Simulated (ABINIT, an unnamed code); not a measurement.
Planning a run of ABINIT 10.8.3 on BaZnBO3F (P-6). The input:

```
acell 3*1.0 Angstrom
rprim 
  5.065789999979 0.000000000005 0.000000000000
  -2.532894999994 4.387102830216 0.000000000000
  0.000000000000 0.000000000000 4.279990000000
ntypat 5
znucl 56 30 5 8 9
natom 7
typat 1 2 3 4 4 4 5
xred 
  0.000000000000 0.000000000000 0.000000000000
  0.333333333333 0.666666666667 0.500000000000
  0.666666666667 0.333333333333 0.500000000000
  0.386200000000 0.313000000000 0.500000000000
  0.926800000000 0.613800000000 0.500000000000
  0.687000000000 0.073200000000 0.500000000000
  0.333333333333 0.666666666667 0.000000000000
pp_dirpath "pseudos"
pseudos "Ba.upf, Zn.upf, B.upf, O.upf, F.upf"
ecut 36
ngkpt 3 3 2
nshiftk 1
shiftk 0 0 0
kptopt 1
chksymbreak 0
istwfk *1
occopt 1
irdwfk 1
optdriver 3
nband 75
ecuteps 3.6
inclvkb 2
awtr 1
symchi 1
indata_prefix "in"
outdata_prefix "out"
tmpdata_prefix "tmp"
```

```sh
OMP_NUM_THREADS=1 mpirun -n 4 abinit run.abi > log
```

Q: Estimate wall time and host memory on 4 MPI ranks of Intel Xeon Platinum 8259CL at 2.50GHz (Skylake/Cascade Lake), shared host.

It took 53 s; on shared hardware allow 26 s to 1.8 min. Peak host memory was 1.0 GiB.

[Paths, hosts, dates, memory and timing lines, banners, echoed tables and standing remarks are left out of the program output.]

[Logs are printed without paths, hosts, clocks, repeated set-up lines and the standing remarks that a program may print on its own settings, such as how far it seeks lower states.]

[Runs of the session that timed out or met a known fault of the program may be left out.]

[Hosts, paths, dates, database ids (printed as entryN), source tags and the programs' standing remarks are cut or masked in the printed files.]

[G0W0 gaps are taken among the corrected bands and points alone; a level outside them can change the order at an edge.]

[Where the unnamed code stands beside ABINIT at settings called matched, ABINIT's density can come from a denser mesh and the files from another edition; pairs whose starting gaps differed by over 0.03 eV were left out, so agreement reads better than it is.]
